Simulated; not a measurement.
# CoPtO2 (R-3m): phonon-mediated transition temperature, part 2 of 2

Wanted: λ, ω_log and Tc of CoPtO2 (R-3m). The cell shown first is a relaxed one, from steps not shown here.

DFT PBE, scalar-relativistic, plane waves, PAW; PAW set soft_1.

So far, coupling constant λ: step 2 (coupling and resistivity: q 3×3×3, k 9×9×9, scattering …) 0.0638. Also log mean phonon energy ħω_log (meV): step 2 16.0.

## 3. Electron–phonon run: q 3×3×3, k 12×12×12, scattering 18×18×18

The next rung changes the k mesh of the density and its response.

input.yaml

```yaml
crystal:
  lattice:
    - [1.4266996103, 0.823705404, 5.973014243]
    - [-1.4266996103, 0.823705404, 5.973014243]
    - [0.0, -1.6474108081, 5.973014243]
  atoms:
    - { symbol: Co, position: [0.5, 0.5, 0.5] }
    - { symbol: Pt, position: [0.0, 0.0, 0.0] }
    - { symbol: O, position: [0.8876484033, 0.8876484033, 0.8876484033] }
    - { symbol: O, position: [0.1123515967, 0.1123515967, 0.1123515967] }
kpoints:
  mp_grid: { grid: [12, 12, 12] }
hamiltonian:
  xc: pbe
  pseudopotentials: { kind: paw, paw: { folder: soft_1 } }
scf:
  occupations: { method: methfessel_paxton, width: 0.2 }
output:
  eigenvalues: true
phonons:
  method: dfpt
  qmesh: [3, 3, 3]
  temperatures: { t_max: 1000, t_step: 50 }
  qpath:
    path:
      - [[0.0, 0.0, 0.0], [0.5, 0.5, 0.5]]
      - [[0.5, 0.0, 0.0], [0.0, 0.0, 0.0]]
    npoints: 6
  electrical_resistivity:
    mesh: [18, 18, 18]
    temperatures: [20.0, 50.0, 80.0, 100.0, 150.0, 200.0, 273.0, 300.0, 400.0, 500.0, 600.0, 800.0]
  superconductivity: { mesh: [18, 18, 18] }
```

The mesh is denser.

Launch:

```bash
$ dft run input.yaml --threads 16 --pin off --max-ram 92160MiB --backend cuda --events-out ev --progress --plain --runs-dir out --max-vram 78GiB
```

Numbers of over 12 decimals in the logs are rounded to 6 here.

The log of the run:

```text
[...]
Crystal: 4 atoms, lattice volume = 42.116 Å³
Basis set: ecut = 420 eV, 835 PW (Γ), exchange–correlation on 90×90×90 points (8 copies of the dense FFT grid, shifted against one another)
Bands: 29, of which v1, the nominal top of the filled ones, is band 24 counted from 1 (23 counted from 0)
Symmetry: 12 space group operations
k-points: 189 of 1728
[...]
SCF iter   1: F=—  HF=-18789.713798 eV  |F-HF|=—  |Δ(HF+E_count)|=         —  Δρ=4.32e-1  dr2=9.70e1  ethr=3.10e-3  ⟨swp⟩=4.9  Hψ=18595  notcnv=0
[...]
SCF iter   2: F=—  HF=-18784.720229 eV  |F-HF|=—  |Δ(HF+E_count)|=    4.99e0  S|Δr|=    0.00e0  Δρ=8.43e-2  dr2=1.21e0  ethr=3.10e-3  ⟨swp⟩=3.0  Hψ=13424  notcnv=0
[...]
SCF iter  15: F=-18784.121422 eV  HF=-18784.121422 eV  |F-HF|=0.00e0  |Δ(HF+E_count)|=  7.28e-12  S|Δr|=    0.00e0  Δρ=8.59e-8  dr2=1.88e-12  ethr=1.00e-12  ⟨swp⟩=6.0  Hψ=25246  notcnv=0
SCF 1 converged in 15 iterations: F = -18784.121422 eV  dr2 = 1.88e-12
[...]
NSCF: frozen V_eff on 189 k-points, pencils in batches of 32, up to order 116
[...]
NSCF: frozen V_eff on 189 k-points
[...]
SCF 2 converged in 15 iterations: F = -18784.121422 eV  dr2 = 1.90e-12
[...]
SCF converged after 15 iterations
[...]
--- Electrical resistivity: potentials and phonons of a 3×3×3 supercell ---
[...]
at the Fermi level of each mesh (of a tensor a third of its trace):
[...]
18×18×18                     0.1947              4.1099    0.0636    0.0643          15.746
          9×9×9                     0.3559              3.1797    0.0491    0.0608          18.896
  resistivity on the deck's mesh, µΩ·cm:
[...]
20.00     8.1569e-2              no     1.6021e-3     1.6021e-3     2.4150e-1       1.6428e-1         8.7210e-2
     50.00      2.9949e0              no     1.7941e-1     1.7941e-1      8.6259e0        4.2803e0          3.0402e0
     80.00      8.8472e0              no     6.0271e-1     6.0271e-1      2.5336e1        1.1171e1          8.9383e0
    100.00      1.3057e1              no     9.0056e-1     9.0056e-1      3.7369e1        1.6031e1          1.3167e1
    150.00      2.3517e1              no      1.6282e0      1.6282e0      6.7295e1        2.8047e1          2.3625e1
    200.00      3.3600e1              no      2.3404e0      2.3404e0      9.6119e1        3.9458e1          3.3654e1
    273.00      4.7354e1              no      3.3698e0      3.3698e0      1.3532e2        5.5365e1          4.7284e1
    300.00      5.2122e1              no      3.7497e0      3.7497e0      1.4887e2        6.1303e1          5.2001e1
    400.00      6.8383e1              no      5.1709e0      5.1709e0      1.9481e2        8.5259e1          6.8074e1
    500.00      8.2817e1              no      6.6729e0      6.6729e0      2.3511e2        1.1242e2          8.2294e1
    600.00      9.5538e1              no      8.1637e0      8.1637e0      2.7029e2        1.4110e2          9.4768e1
    800.00      1.1803e2              no      1.1312e1      1.1312e1      3.3147e2        1.9334e2          1.1673e2
[...]
vibrations of 27 cells: unjudged by the run; compare a larger repeat
[...]
--- Superconductivity: potentials and phonons of a 3×3×3 supercell ---
           mesh         λ    ħω_log (meV)  μ* declared at (meV)
       18×18×18    0.0636          15.746               19.900
          9×9×9    0.0491          18.896               32.776
  λ by the species' shares of the modes' patterns: Co 0.0022, Pt 0.0587, O 0.0028
[...]
0.08          -             -    none_found    none_found    none_found    none_found     none_found
      0.10          -             -    none_found    none_found    none_found    none_found     none_found
      0.12          -             -    none_found    none_found    none_found    none_found     none_found
      0.13          -             -    none_found    none_found    none_found    none_found     none_found
      0.14          -             -    none_found    none_found    none_found    none_found     none_found
      0.16          -             -    none_found    none_found    none_found    none_found     none_found
      0.20          -             -    none_found    none_found    none_found    none_found     none_found
  none_found: no transition down to 0.1 K
[...]
vibrations of 27 cells: unjudged by the run; compare a larger repeat
[...]
```

Elapsed: 87 s, on 1 × NVIDIA GB200 with 16 threads of Arm Neoverse V2, shared host; peak memory 4.3 GiB; 15 min of CPU time.

This step gave:

```
zero-point energy                                 : 0.2938 eV/cell
highest frequency, solved or plainly interpolated : 674.3 cm⁻¹
Debye temperature (second moment)                 : 827 K
resistivity at 300 K                              : 52.12 μΩ cm, mean of the axes
coupling constant λ                               : 0.06365
density of states at the Fermi level              : 0.1947 states/eV a spin and cell
log mean phonon energy ħω_log                     : 15.75 meV
transport coupling constant λ_tr                  : 0.08144, 0.08144, 0.0299 (xx, yy, zz)
Drude plasma energy                               : 5.024, 5.024, 0.4277 eV (xx, yy, zz)
resistivity times mean free path                  : 17.37, 17.37, 827.9 × 10⁻¹⁶ Ω m² (xx, yy, zz)
second-moment phonon energy ħω₂                   : 19.9 meV
```

Transition temperatures:

| μ* |
| --- |
| 0.08 |
| 0.1 |
| 0.12 |
| 0.13 |
| 0.14 |
| 0.16 |
| 0.2 |

The Eliashberg function α²F has structure finer than the step of the table below, so its rows give means over 2.5 meV, whole bins alone (the curve runs from 0.33 to 84.2 meV). Peaks (meV: height): α²F 14.87: 0.0857, 17.51: 0.0961; α²F tr 14.87: 0.108, 17.51: 0.0595.

The Eliashberg function α²F by phonon energy; means over each step:

| phonon energy (meV) | α²F | α²F tr |
| --- | --- | --- |
| 2.5 | 4.4e-5 | 1.8e-5 |
| 5.0 | 2.3e-4 | 2.2e-4 |
| 7.5 | 0.00114 | 0.00109 |
| 10.0 | 0.00686 | 0.00813 |
| 12.5 | 0.0322 | 0.0403 |
| 15.0 | 0.0662 | 0.0747 |
| 17.5 | 0.0644 | 0.0428 |
| 20.0 | 0.0126 | 0.0107 |
| 22.5 | 2.0e-4 | 2.0e-4 |
| 25.0 | 2.0e-4 | 2.7e-4 |
| 27.5 | 2.1e-4 | 3.0e-4 |
| 30.0 | 3.1e-4 | 3.6e-4 |
| 32.5 | 0.00193 | 0.00201 |
| 35.0 | 0.00224 | 0.00265 |
| 37.5 | 0.00202 | 0.00299 |
| 40.0 | 3.9e-4 | 5.1e-4 |
| 42.5 | 3.0e-4 | 3.0e-4 |
| 45.0 | 3.3e-4 | 4.1e-4 |
| 47.5 | 6.7e-4 | 9.3e-4 |
| 50.0 | 3.8e-4 | 5.8e-4 |
| 52.5 | 1.2e-5 | 1.2e-5 |
| 55.0 | 0 | 0 |
| 57.5 | 0 | 5.6e-6 |
| 60.0 | 4.0e-4 | 5.5e-4 |
| 62.5 | 7.6e-4 | 0.00102 |
| 65.0 | 0.00103 | 0.00135 |
| 67.5 | 8.9e-4 | 0.00116 |
| 70.0 | 0.00152 | 0.00239 |
| 72.5 | 0.00120 | 0.00167 |
| 75.0 | 0.00192 | 0.00253 |
| 77.5 | 0.00467 | 0.00639 |
| 80.0 | 0.00289 | 0.00342 |
| 82.5 | 0.00695 | 0.00726 |

The Eliashberg function α²F has structure finer than the step of the table below, so its rows give means over 5 meV, whole bins alone (the curve runs from 0.33 to 84.2 meV). Peaks (meV: height): α²F 14.9: 0.0857, 17.5: 0.0961; Co 17.5: 0.0015, 34.0: 0.0022, 37.3: 0.0022, 47.9: 8.0e-4; Pt 14.9: 0.0838, 17.5: 0.0931; O 17.5: 0.0015, 70.4: 0.0027, 77.0: 0.0057, 82.9: 0.0108.

Eliashberg function α²F against phonon energy; means over each step:

| phonon energy (meV) | α²F | Co | Pt | O |
| --- | --- | --- | --- | --- |
| 5 | 3.1e-4 | 4.4e-5 | 2.4e-4 | 1.8e-5 |
| 10 | 0.00942 | 3.3e-4 | 0.00879 | 3.1e-4 |
| 15 | 0.0574 | 7.2e-4 | 0.0558 | 9.1e-4 |
| 20 | 0.0248 | 3.3e-4 | 0.0240 | 4.0e-4 |
| 25 | 2.0e-4 | 1.3e-4 | 0 | 3.5e-5 |
| 30 | 5.5e-4 | 4.3e-4 | 4.6e-6 | 1.4e-4 |
| 35 | 0.00229 | 0.00180 | 1.8e-4 | 3.1e-4 |
| 40 | 7.4e-4 | 6.1e-4 | 1.6e-5 | 7.7e-5 |
| 45 | 3.8e-4 | 3.1e-4 | 0 | 3.8e-5 |
| 50 | 3.9e-4 | 3.3e-4 | 0 | 2.8e-5 |
| 55 | 0 | 0 | 0 | 0 |
| 60 | 3.9e-4 | 4.8e-5 | 0 | 3.6e-4 |
| 65 | 9.9e-4 | 1.0e-4 | 0 | 9.1e-4 |
| 70 | 0.00119 | 1.1e-4 | 0 | 0.00108 |
| 75 | 0.00256 | 2.7e-4 | 1.2e-5 | 0.00229 |
| 80 | 0.00379 | 2.4e-4 | 1.3e-5 | 0.00355 |

Against step 2 (now k-mesh 12×12×12), the coupling constant λ goes from 0.0638 to 0.0636, the free energy moves by +6.9 meV an atom and the resistivity at 300 K goes from 83.5 μΩ cm, mean of the axes to 52.1 μΩ cm, mean of the axes. The coupling constant λ moves by under 1 % between these two settings.

## 4. What came out

```yaml
meshes: q 3×3×3, k 12×12×12, scattering 18×18×18
coupling_constant_lambda: 0.0636
log_mean_phonon_energy_omega_log: 15.8 meV
```

In words: In the last run (PBE, q 3×3×3, k 12×12×12, scattering 18×18×18), with λ = 0.064 and ħω_log = 15.8 meV, Tc at μ* = 0.13 is under 1 mK by the formulas. In that run Allen and Dynes's formula gives no transition above 0.05 K at μ* = 0.10 or more. By the run's own test λ is not converged in the fine mesh: it moves by 23 % between the two finest, and by up to 32 % in the other runs. The run's transport test calls it not converged in the mesh; ρ(300 K) moves by 73 % in the component that moves most. The runs are not spin-polarised; where the real material orders magnetically, these values do not describe it. Over the runs, λ takes the values 0.0638 and 0.0636, in the order shown. No spin–orbit coupling, which matters for Pt. μ* is a typed number, phonons are harmonic, and spin fluctuations are left out; with λ this near or under μ*(1 + 0.62 λ), the formulas give Tc only to its order of magnitude, or none.

[Logs are printed without paths, hosts, clocks, repeated set-up lines and the standing remarks that a program may print on its own settings, such as how far it seeks lower states.]

[Hosts, paths, dates, database ids (printed as entryN), source tags and the programs' standing remarks are cut or masked in the printed files.]
